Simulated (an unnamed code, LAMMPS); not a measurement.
# Na+ FSI- in dimethoxyethane and ethylene carbonate and a fluorinated ether (TTE) at 490 K (144 atoms): a short ab initio trajectory

Wanted: a short trajectory of Na+ FSI- in dimethoxyethane and ethylene carbonate and a fluorinated ether (TTE) at 490 K (144 atoms) with its pair distributions.

Calculated with the unnamed code; Kohn-Sham DFT, PBE+D3(BJ), PAW (set soft_2), plane waves.

## Step 1: The starting structure

The cell holds 144 atoms: 36 F, 34 C, 22 O, 44 H, 2 N, 4 S and 2 Na. Its edges and angles: a = 12.906 Å, b = 12.906 Å, c = 12.906 Å, α = 90.0°, β = 90.0°, γ = 90.0°. 2 dimethoxyethane, 2 ethylene carbonate, 4 a fluorinated ether (TTE), 2 Na+, 2 FSI- placed at random, at 1.31 g/cm³; overlaps pushed apart, then 10 ps at 550 K with Joung-Cheatham ions (J. Phys. Chem. B 112, 9020 (2008)); MMFF94 bonds, angles, torsions, charges and radii (Halgren, J. Comput. Chem. 17, 490 (1996)) in harmonic and 12-6 forms; charges of ions scaled by 0.8. Snapshot after 30 ps at 490 K and fixed volume.

Before any run, some limits are plain. The network of contacts between molecules at the start is that of the classical potential that made the cell. The density was typed from a rule of thumb and may lie off the real one at this temperature. Sampling is at Γ alone, for a cell whose shortest periodic width is 13 Å.

## Step 2: How the cell was made

A classical potential makes the cell.

This step: classical MD, Joung-Cheatham ions (J. Phys. Chem. B 112, 9020 (2008)); MMFF94 bonds, angles, torsions, charges and radii (Halgren, J. Comput. Chem. 17, 490 (1996)) in harmonic and 12-6 forms; charges of ions scaled by 0.8 (LAMMPS 22 Jul 2025 - Update 4).

File in.lmp:

```
# Na+ FSI- in dimethoxyethane and ethylene carbonate and a fluorinated ether (TTE)
units real
atom_style full
boundary p p p
bond_style harmonic
angle_style harmonic
dihedral_style opls
improper_style harmonic
special_bonds lj 0 0 0.5 coul 0 0 0.75
read_data data.lmp
neigh_modify delay 0 every 1 check yes one 4000
comm_modify cutoff 12.0
timestep 0.5
thermo_style custom step time temp pe press density
thermo_modify norm yes
# push overlapping molecules apart
pair_style soft 2.6
pair_coeff * * 0.0
variable a equal ramp(1,60)
fix ad all adapt 1 pair soft a * * v_a
velocity all create 550 650780 mom yes dist gaussian
fix lim all nve/limit 0.03
fix lan all langevin 550 550 50 650781 zero yes
thermo 1000
run 3000 post no
unfix ad
pair_style lj/cut/coul/long 9.0
pair_modify mix arithmetic tail yes
pair_coeff 1 1 0.0801 2.5590   # F
pair_coeff 2 2 0.0678 3.3680   # C
pair_coeff 3 3 0.0763 3.0430   # O
pair_coeff 4 4 0.0216 2.5400   # H
pair_coeff 5 5 0.0763 2.9870   # O
pair_coeff 6 6 0.0678 3.4070   # C
# [... 22 lines left out ...]
compute msd all msd com yes
thermo 7500
fix md all nvt temp 490 490 100
run 30000 post no
print "== T490: mean square displacement over the hold $(c_msd[4]:%.2f) A^2"
unfix md
uncompute msd
write_dump all custom T490.dump id type xs ys zs modify sort id
```

On the command line:

```console
lmp -in in.lmp -log none -nocite
```

Numbers of over 12 decimals in the logs are rounded to 6 here.

The log of the run:

```text
LAMMPS (22 Jul 2025 - Update 4)
Reading data file ...
  orthogonal box = (0 0 0) to (12.90643 12.90643 12.90643)
  144 atoms
  orthogonal box = (0 0 0) to (12.90643 12.90643 12.90643)
  134 bonds
  236 angles
  224 dihedrals
  2 impropers
   Step          Time           Temp          PotEng         Press         Density
         0   0              550            0.62259717    -1568.5023      1.3060008
      1000   500            569.18579      1.9055296      4672.2165      1.3060008
      2000   1000           565.29624      2.1386595      6534.8112      1.3060008
      3000   1500           468.18258      1.8955599      7024.4599      1.3060008
PPPM initialization ...
  G vector (1/distance) = 0.30023588
  grid = 8 8 8
  estimated relative force accuracy = 2.9623864e-05
   Step          Time           Temp          PotEng         Press         Density
      3000   1500           468.18258      3.3250268      2741.2922      1.3060008
      3100   1550           468.18258      1.045578       1217.4411      1.3060008
      3200   1600           468.18258      0.85948917     1282.528       1.3060008
      3300   1650           468.18258      0.76511959     1730.6226      1.3060008
[... 2 lines left out ...]
  Energy initial, next-to-last, final =
      3.32502676173189   0.76579223221532  0.765119594635519
  Force two-norm initial, final = 594.67667 14.288578
  Iterations, force evaluations = 300 597
   Step          Time           Temp          PotEng         Press         Density
         0   0              550            0.76511959     2472.1558      1.3060008
      1000   500            557.46406      2.2631758     -3384.5411      1.3060008
      2000   1000           510.64496      2.0993858      71.572896      1.3060008
   Step          Time           Temp          PotEng         Press         Density
      2000   1000           510.64496      2.0993858      71.572896      1.3060008
[... 5 lines left out ...]
   Step          Time           Temp          PotEng         Press         Density
[... 4 lines left out ...]
   Step          Time           Temp          PotEng         Press         Density
[... 2 lines left out ...]
     30000   29000          451.42253      2.0510086      305.83949      1.3060008
     37500   36500          480.03149      1.7734472      8242.535       1.3060008
     45000   44000          465.63522      1.8619122      786.19575      1.3060008
     47000   46000          475.66214      2.0261592     -820.24543      1.3060008
== T490: mean square displacement over the hold 36.50 A^2
```

The input also reads data.lmp (atoms, bonds and types; not printed here).

## Step 3: Single point at the start

The forces at the start show how far the geometry lies from a minimum of this functional.

File input.yaml:

```yaml
crystal:
  lattice:
    - [12.90643, 0.0, 0.0]
    - [0.0, 12.90643, 0.0]
    - [0.0, 0.0, 12.90643]
  atoms:
    - { symbol: F, position: [0.95103, 0.47468, 0.49435] }
    - { symbol: C, position: [0.00392, 0.39154, 0.50533] }
    - { symbol: F, position: [0.99395, 0.34145, 0.41453] }
    - { symbol: C, position: [0.95801, 0.32238, 0.5833] }
    - { symbol: F, position: [0.85331, 0.30488, 0.5489] }
    - { symbol: F, position: [0.95369, 0.35803, 0.68318] }
    - { symbol: O, position: [0.00876, 0.22255, 0.5893] }
    - { symbol: C, position: [0.99393, 0.15933, 0.6843] }
    - { symbol: C, position: [0.88513, 0.11993, 0.70628] }
    - { symbol: F, position: [0.8463, 0.0785, 0.61155] }
    - { symbol: F, position: [0.82801, 0.19741, 0.73474] }
    - { symbol: C, position: [0.87417, 0.03727, 0.78809] }
    - { symbol: F, position: [0.77308, 0.02006, 0.80844] }
    - { symbol: F, position: [0.90761, 0.94406, 0.76077] }
    - { symbol: H, position: [0.08862, 0.40145, 0.51902] }
    - { symbol: H, position: [0.04123, 0.09385, 0.6715] }
    - { symbol: H, position: [0.01453, 0.19729, 0.75175] }
    - { symbol: H, position: [0.909, 0.05969, 0.85788] }
    - { symbol: F, position: [0.68875, 0.06822, 0.31504] }
    - { symbol: C, position: [0.67597, 0.12507, 0.40325] }
    - { symbol: F, position: [0.58838, 0.08552, 0.45339] }
    - { symbol: C, position: [0.65377, 0.2331, 0.36832] }
    - { symbol: F, position: [0.73628, 0.26807, 0.31317] }
    - { symbol: F, position: [0.6473, 0.29264, 0.45699] }
    - { symbol: O, position: [0.56368, 0.25532, 0.30959] }
    - { symbol: C, position: [0.57239, 0.33678, 0.23432] }
    - { symbol: C, position: [0.57918, 0.44526, 0.28333] }
    - { symbol: F, position: [0.66978, 0.44851, 0.34013] }
    - { symbol: F, position: [0.49801, 0.44899, 0.35672] }
    - { symbol: C, position: [0.57063, 0.52568, 0.20192] }
    - { symbol: F, position: [0.56023, 0.6205, 0.23754] }
    - { symbol: F, position: [0.66282, 0.5314, 0.14872] }
    [... 106 atom lines left out ...]
    - { symbol: S, position: [0.10221, 0.09381, 0.15862] }
    - { symbol: O, position: [0.07638, 0.03839, 0.25405] }
    - { symbol: O, position: [0.11543, 0.2087, 0.15819] }
    - { symbol: F, position: [0.99055, 0.09324, 0.10671] }
    - { symbol: Na, position: [0.53918, 0.35065, 0.85508] }
    - { symbol: Na, position: [0.22383, 0.06387, 0.38661] }
kpoints:
  mp_grid: { grid: [1, 1, 1] }
hamiltonian:
  xc: pbe
  dispersion: d3bj
scf:
  occupations: { method: gaussian, width: 0.025 }
output:
  forces: true
```

On the command line:

```console
dft run input.yaml --threads 4 --pin off --max-ram 8192MiB --backend cpu --events-out ev --progress --plain --runs-dir out
```

The log of the run:

```text
Engine: dft, aarch64-unknown-linux-gnu
Pseudopotentials: kind: paw
Pseudopotential: F, paw, valence charge 7, recommended cutoff 420 eV (normal), F.paw
Pseudopotential: C, paw, valence charge 4, recommended cutoff 420 eV (normal), C.paw
Pseudopotential: O, paw, valence charge 6, recommended cutoff 420 eV (normal), O.paw
Pseudopotential: H, paw, valence charge 1, recommended cutoff 420 eV (normal), H.paw
Pseudopotential: N, paw, valence charge 5, recommended cutoff 420 eV (normal), N.paw
Pseudopotential: S, paw, valence charge 6, recommended cutoff 420 eV (normal), S.paw
Pseudopotential: Na, paw, valence charge 9, recommended cutoff 420 eV (normal), Na.paw
[... 5 lines on functional and potentials left out ...]
Crystal: 144 atoms, lattice volume = 2149.901 Å³
Basis set: ecut = 420 eV, 42115 PW (Γ), exchange–correlation on 180×180×180 points (8 copies of the dense FFT grid, shifted against one another)
Bands: 452, of which v1, the nominal top of the filled ones, is band 308 counted from 1 (307 counted from 0)
Symmetry: 1 space group operations
Space group: P1 (ITA 1), of the structure as read, at distance tolerance 1.3e-4 Å
k-points: 1
[... 15 lines on functional and potentials left out ...]
Initial density: superposition of atomic densities (neutral atoms: chi_scale 0, normalization atom), corrected by the library's trained network
Initial wavefunctions: pseudopotential atomic-orbital guess
Functional: x = pbe(κ = 0.804, μ = 0.219515), c = pbe(β = 0.066725)
SCF iter   1: F=—  HF=-58133.305134 eV  |F-HF|=—  |Δ(HF+E_count)|=         —  Δρ=5.58e-3  dr2=7.37e-1  ethr=1.77e-3  ⟨swp⟩=6.0  Hψ=1921  notcnv=0  defer=120
preconditioner: auto → Resta (q_TF=auto, 2.215 Å⁻¹)  ε∞=2.3  [insulator: Δε(μ)=4.543 eV  Ē_g=16.786 eV  σ=0.025 eV  W_gap=1.00  n_scr=388 (ndim 8)  ℏωp=19.2 eV  f_vac=0.414  D(μ)=0.00/eV (n_scr^D=0)  ε∞_Penn≈2.3  vacuum switching on, ρ_ref=2.0e-2 e/Å³]
SCF iter   2: F=—  HF=-58133.097127 eV  |F-HF|=—  |Δ(HF+E_count)|=   2.08e-1  Δρ=2.87e-3  dr2=1.32e-1  ethr=1.20e-4  ⟨swp⟩=3.0  Hψ=675  notcnv=0  defer=140
SCF iter   3: F=—  HF=-58133.084918 eV  |F-HF|=—  |Δ(HF+E_count)|=   1.22e-2  Δρ=1.34e-3  dr2=3.65e-2  ethr=2.15e-5  ⟨swp⟩=4.0  Hψ=579  notcnv=0  defer=45
automatic band count: iteration 3 solves 357 bands in place of 452: the levels show a gap, and the empty bands left out lie too high to hold charge; the band table lists the bands solved (type scf.n_extra_bands for more)
SCF iter   4: F=—  HF=-58133.080330 eV  |F-HF|=—  |Δ(HF+E_count)|=   4.59e-3  Δρ=5.64e-4  dr2=6.02e-3  ethr=5.93e-6  ⟨swp⟩=4.0  Hψ=582  notcnv=0  defer=45
SCF iter   5: F=—  HF=-58133.079577 eV  |F-HF|=—  |Δ(HF+E_count)|=   7.53e-4  Δρ=2.32e-4  dr2=9.09e-4  ethr=9.77e-7  ⟨swp⟩=3.0  Hψ=685  notcnv=0  defer=42
SCF iter   6: F=—  HF=-58133.079497 eV  |F-HF|=—  |Δ(HF+E_count)|=   8.03e-5  Δρ=6.93e-5  dr2=6.11e-5  ethr=1.48e-7  ⟨swp⟩=2.0  Hψ=578  notcnv=0  defer=42
SCF iter   7: F=—  HF=-58133.079770 eV  |F-HF|=—  |Δ(HF+E_count)|=   2.74e-4  Δρ=3.40e-5  dr2=1.89e-5  ethr=9.92e-9  ⟨swp⟩=2.0  Hψ=622  notcnv=0  defer=42
SCF iter   8: F=—  HF=-58133.079770 eV  |F-HF|=—  |Δ(HF+E_count)|=   5.75e-7  Δρ=8.45e-6  dr2=8.32e-7  ethr=3.06e-9  ⟨swp⟩=2.0  Hψ=584  notcnv=0  defer=42
SCF iter   9: F=—  HF=-58133.079770 eV  |F-HF|=—  |Δ(HF+E_count)|=   4.87e-7  Δρ=3.27e-6  dr2=1.46e-7  ethr=1.35e-10  ⟨swp⟩=2.0  Hψ=615  notcnv=0  defer=42
SCF iter  10: F=-58133.079770 eV  HF=-58133.079770 eV  |F-HF|=9.09e-10  |Δ(HF+E_count)|=   3.38e-8  Δρ=1.07e-6  dr2=1.69e-8  ethr=1.62e-11  ⟨swp⟩=4.0  Hψ=1182  notcnv=0
SCF 1 converged in 10 iterations: F = -58133.079770 eV  dr2 = 1.69e-8
  greatest PAW one-centre occupation: 0.999 electrons in one spin orbital (limit 2), on the Na atom at site 142 (counted from 0), in its partial waves of l = 0
SCF converged after 10 iterations
Free energy (F): -58133.079770 eV
Harris-Foulkes:  -58133.079770 eV  (|F-HF|=9.09e-10)
Internal energy: -58133.079770 eV  (E = F + TS)
E sigma→0 (E₀):  -58133.079770 eV
Fermi energy:    1.000937 eV
--- Per-component energies (eV) ---
  E_band       = -6752.742486
  E_kinetic    = 15941.779230
  E_local      = -83600.661995  (includes V_loc(G=0)·N_el)
  E_nonlocal   = 5116.110766
  E_hartree    = 34099.639884
  E_xc         = -7078.533306
  E_vxc        = -8846.789558  (∫ρ·V_xc dr)
  E_paw        = -17279.077546  (= ΣΔE_a)
  E_vpaw       = -3562.530851  (= ΣTr[D̂ρ^β])
  E_aug_tail   = 0.066728  (compensation charges beyond the density's cutoff)
  E_ewald      = -5325.857628
  E_disp       = -6.545904  (pairwise vdW)
  E_smearing   = -0.000000  (= −TS)
  E_closure    = -0.000000  (closes the sum)
  Σ components = -58133.079770   (vs F -58133.079770, Δ=0.00e0)
--- Forces (eV/Å), atoms counted from 1 ---
  atom   1  F     -1.47449497     3.47908259     0.46179995
  atom   2  C      2.90604252    -1.59783289    -0.58133423
  atom   3  F      0.34088898    -1.16694975    -1.53553053
  atom   4  C     -1.63403508    -4.56136186     2.75060425
  atom   5  F      1.06228612     0.48230097     0.75849368
  atom   6  F     -0.24455391     0.92307728    -0.89014518
  atom   7  O     -1.16308210     1.10724423     0.22661107
  atom   8  C     -0.97816582     0.12033137    -2.15654516
  atom   9  C      1.45004243    -1.44408251    -3.13625991
  atom  10  F     -0.20806875     0.22909180     0.72372775
  atom  11  F     -2.00926711     2.22241228     0.72594563
  atom  12  C     -0.60965255    -0.79919676    -0.03717184
  atom  13  F     -1.13037220     0.24638272     0.25501011
  atom  14  F      1.52252474    -1.12975453    -0.93761634
[...]
atom 143  Na    -0.65058204     0.41330029     0.71460914
  atom 144  Na    -0.08613651     0.27848503    -0.26277248
  max |Σ_I F_I| component: 1.41e-4 eV/Å
```

The job ended after 20 s (4 threads of Arm Neoverse V2, shared host; peak memory 2.9 GiB).

Read from the output:

```yaml
free_energy: -58133.0798 eV
free_energy_per_atom: -403.7019 eV/atom
scf_cycles: 10
r_m_s_force_component: 1.231 eV/Å
longest_force: 5.572 eV/Å
fermi_energy: 1.001 eV
```

The r.m.s. force component of 1.2 eV/Å sets the starting point.

Length of the force by element:

| element | coordination | atoms | mean length of the force (eV/Å) | spread | least | most |
| --- | --- | --- | --- | --- | --- | --- |
| C | all | 34 | 2.55 | 1.25 | 0.492 | 5.57 |
| F | all | 36 | 1.60 | 1.03 | 0.22 | 5.22 |
| H | all | 44 | 1.30 | 0.651 | 0.155 | 2.75 |
| N | all | 2 | 0.966 | 0.194 | 0.772 | 1.16 |
| Na | all | 2 | 0.722 | 0.329 | 0.393 | 1.05 |
| O | all | 22 | 1.94 | 0.595 | 0.789 | 2.91 |
| S | all | 4 | 3.68 | 1.45 | 1.24 | 4.97 |

(Part 1 of 3 ends here.)

[Logs are printed without paths, hosts, clocks, repeated set-up lines and the standing remarks that a program may print on its own settings, such as how far it seeks lower states.]

[Hosts, paths, dates, database ids (printed as entryN), source tags and the programs' standing remarks are cut or masked in the printed files.]

[The MMFF94 radii named for the starting cell were scaled by 0.96; in molecules described by MMFF94, hydrogen bound to N, O or S took a small fixed 12-6 site in their place.]
